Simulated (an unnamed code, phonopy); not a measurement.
# TlCl (Fm-3m): a volume series of phonon spectra, part 5 of 5

Which modes of TlCl drive its thermal expansion? The starting cell is a computed one from a database.

unnamed code; DFT LDA, scalar-relativistic, plane waves, PAW.

So far. Step 13 (Single point at a scaled cell, V/V0 0.97): The run ends at a pressure of 0.96 GPa. Step 14 (Phonons, V/V0 0.97): The lowest solved frequency is -30.0 cm⁻¹, so the cell is unstable here and gives no valid free energy. The highest zone-centre mode (no LO–TO term) moved by +10.7 % for a volume change of -3.0 %.

## Step 15: Single point at a scaled cell, V/V0 1.05

Symmetry fixes every atom, so a single point at the scaled cell gives the energy and pressure of this member.

The cell differs from the one that the last finished run ended in (a 4.338 → 4.454 Å, b 4.338 → 4.454 Å, c 4.338 → 4.454 Å).

The input, input.yaml:

```yaml
crystal:
  lattice:
    - [0.0, 3.149234553, 3.149234553]
    - [3.149234553, 0.0, 3.149234553]
    - [3.149234553, 3.149234553, 0.0]
  atoms:
    - { symbol: Tl, position: [0.0, 0.0, 0.0] }
    - { symbol: Cl, position: [0.5, 0.5, 0.5] }
kpoints:
  mp_grid: { grid: [8, 8, 8] }
hamiltonian:
  xc: lda
scf:
  occupations: { method: fixed }
output:
  forces: true
  stress: true
  eigenvalues: true
```

Command:

```console
$ dft run input.yaml --threads 2 --pin off --max-ram 5120MiB --backend cpu --events-out ev --progress --plain --runs-dir out
```

Numbers of over 12 decimals in the logs are rounded to 6 here.

The program printed:

```text
[...]
Crystal: 2 atoms, lattice volume = 62.466 Å³
Basis set: ecut = 420 eV, 1243 PW (Γ)
Bands: 14, of which v1, the nominal top of the filled ones, is band 10 counted from 1 (9 counted from 0)
Symmetry: 48 space group operations
[...]
k-points: 29 of 512
[...]
P = ⅓ Tr σ = -1.2691 GPa (-12.691 kbar)
--- Band table (eV; the first three rows and the last of 29) ---
  k-point 0: bands = [... 6 lower, -0.0920, 2.0625, 2.0625, 2.0625, 11.1200, 11.1200, 11.1200, 12.7771]
  k-point 1: bands = [... 6 lower, -0.3530, 2.0918, 2.0918, 2.4024, 9.8176, 10.5310, 10.5310, 12.6114]
  k-point 2: bands = [... 6 lower, -0.8180, 2.1660, 2.1660, 3.1025, 8.0948, 9.6020, 9.6020, 12.5401]
  k-point 28: bands = [... 6 lower, -0.3146, 1.0763, 1.0763, 3.1556, 8.3444, 9.0487, 9.0487, 13.7844]
[key lines of the parts left out:]
SCF converged after 6 iterations
Free energy (F): -12192.392116 eV
Fermi energy:    4.228914 eV
```

Run time: 0.84 s. Hardware: 2 threads of Arm Neoverse V2, shared host; peak memory 0.29 GiB.

The run ends at a pressure of -1.27 GPa.

## Step 16: Lattice dynamics at this volume, V/V0 1.05

The same q-mesh and k-mesh are kept at every volume, so that much of their error can cancel in the differences.

input.yaml, the sections that differ from step 15:

```yaml
output:
  eigenvalues: true
phonons:
  method: dfpt
  dielectric: true
  rigid_motions: translations
  qmesh: [4, 4, 4]
  temperatures: { t_max: 1000, t_step: 50 }
  qpath:
    path:
      - [[0.0, 0.0, 0.0], [0.5, 0.0, 0.5], [0.625, 0.25, 0.625]]
      - [[0.375, 0.375, 0.75], [0.0, 0.0, 0.0], [0.5, 0.5, 0.5], [0.5, 0.25, 0.75], [0.5, 0.0, 0.5]]
    npoints: 10
# crystal, kpoints, hamiltonian, scf: as in step 15
```

The program printed:

```text
[...]
Crystal: 2 atoms, lattice volume = 62.466 Å³
Basis set: ecut = 420 eV, 1243 PW (Γ), exchange–correlation on 60×60×60 points (8 copies of the dense FFT grid, shifted against one another)
Bands: 14, of which v1, the nominal top of the filled ones, is band 10 counted from 1 (9 counted from 0)
Symmetry: 48 space group operations
k-points: 59 of 512 (irreducible under 8 space group operations, time reversal used)
[...]
optical modes at Γ + LO–TO along q̂ = [0.0000, 1.0000, 0.0000]:
      ω (cm⁻¹)  modes    IR ((D/Å)²/amu)
         73.37      2             5.4394
        156.73      1             2.7197
  optical modes at Γ + LO–TO along q̂ = [0.0000, 0.0000, 1.0000]:
      ω (cm⁻¹)  modes    IR ((D/Å)²/amu)
         73.37      2             5.4394
        156.73      1             2.7197
--- Phonons (arbitrary-q DFPT): 8 irreducible q on the 4×4×4 mesh ---
[...]
interpolated dispersion: 63 rows × 6 modes
[...]
[key lines of the parts left out:]
SCF converged after 7 iterations
Free energy (F): -12192.392117 eV
Fermi energy:    4.228870 eV
```

The job ended after 3.2 min (2 threads; peak memory 1.1 GiB; 6.3 min of CPU time).

LO-TO term included. The phonon branches at the labelled points (cm⁻¹):

```csv
point,branch 1,branch 2,branch 3,branch 4,branch 5,branch 6
Γ,0,0,0,73,73,157
halfway,17,17,51,72,72,136
X,21,21,25,51,64,64
halfway,27,32,32,53,72,83
U,32,36,45,59,89,114
jump to K,32,36,45,59,89,114
halfway,21,29,52,76,107,151
Γ,0,0,0,73,73,157
halfway,26,26,45,97,97,157
L,32,32,66,114,114,153
halfway,33,36,56,93,100,138
W,29,29,45,59,59,126
halfway,25,33,37,54,66,101
X,21,21,25,51,64,64
```

The phonon branches as a text plot (rows in cm⁻¹):

```
    154 |****                   *******************
    147 |    **                *                   **
    141 |                    **                      **
    134 |      *            *                          *
    128 |                  *                            ****
    121 |       *
    115 |                 *  ***               *****        *
    108 |                *  *   *             *    ***       *
    101 |        *         *     *           *       **
     95 |               *                   *         *
     88 |                **       **       *           *      *
     82 |              *          ***     *            **
     75 |*******  **    *       **  ******              *      *
     69 |       ****  **     ***                 **           * *
     62 |           ***   ***                  **  ***   ***** **
     56 |       *   *  ***  ****              *       *    ****
     49 |    *** *** **    *    *            *         **      **
     43 |                **      *          *            *****
     36 |   *       *   *****     **       *       ******    **
     29 |  *          ***** ******        *  ********    **** ***
     23 |        ******        ** ***    * **                ****
     16 | * *****                *****   **
     10 |  *                        **  *
      3 |**                          ***
         Γ           X  U|K            Γ         L        W     X
```

No mode is imaginary beyond numerical noise at the solved wavevectors. The highest zone-centre mode (no LO–TO term) moved by -17.9 % for a volume change of +5.0 %.

## Step 17: Mode Grüneisen parameters

This step: DFT LDA, scalar-relativistic, plane waves, PAW (phonopy 4.10.0).

Volume series, by row:

```csv
V/V0,V (Å³/atom),pressure (GPa),E - E0 (meV/atom),gap (eV),zero-point energy (meV/atom),lowest on the path (cm⁻¹),highest at Gamma without the LO-TO term (cm⁻¹)
0.97,28.85,0.96,2.592,1.589,-,-29.97,98.96
0.985,29.3,0.458,0.629,1.659,-,-23.12,94.16
1,29.75,-0.002,0,1.725,-,-14.32,89.37
1.015,30.19,-0.423,0.603,1.789,13.89,0,84.59
1.03,30.64,-0.807,2.321,1.85,13.46,0,79.8
1.05,31.23,-1.269,6.193,1.927,12.88,0,73.37
```

Table of optical frequency at Gamma without the LO-TO term, mode 4 by V/V0:

```csv
V/V0,"optical frequency at Gamma without the LO-TO term, mode 4 (cm⁻¹)"
0.9700,99.0
0.9850,94.2
1.0000,89.4
1.0150,84.6
1.0300,79.8
1.0500,73.4
```

## Step 18: Results

| Quantity | Value |
| --- | --- |
| lowest frequency over the volumes | -30.0 cm⁻¹ |

What this shows: Imaginary modes appear at V/V0 = 0.97, 0.985 and 1, so too few stable volumes remain for a free-energy fit. Mode Grüneisen parameters diverge near a vanishing branch and are not given. The softest solved mode at V/V0 = 0.97 is 30i cm⁻¹ at q = (0, -0.5, -0.5), and 2 of 8 solved wavevectors carry a mode beyond 8i cm⁻¹. The PAW files were made for PBE and are used here under another functional, for which the program regenerates the frozen cores.

[Logs are printed without paths, hosts, clocks, repeated set-up lines and the standing remarks that a program may print on its own settings, such as how far it seeks lower states.]

[Hosts, paths, dates, database ids (printed as entryN), source tags and the programs' standing remarks are cut or masked in the printed files.]

[A step with changed settings may run another functional than the one named; its input shows which.]

[Of the runs on displaced cells, only some may be shown.]
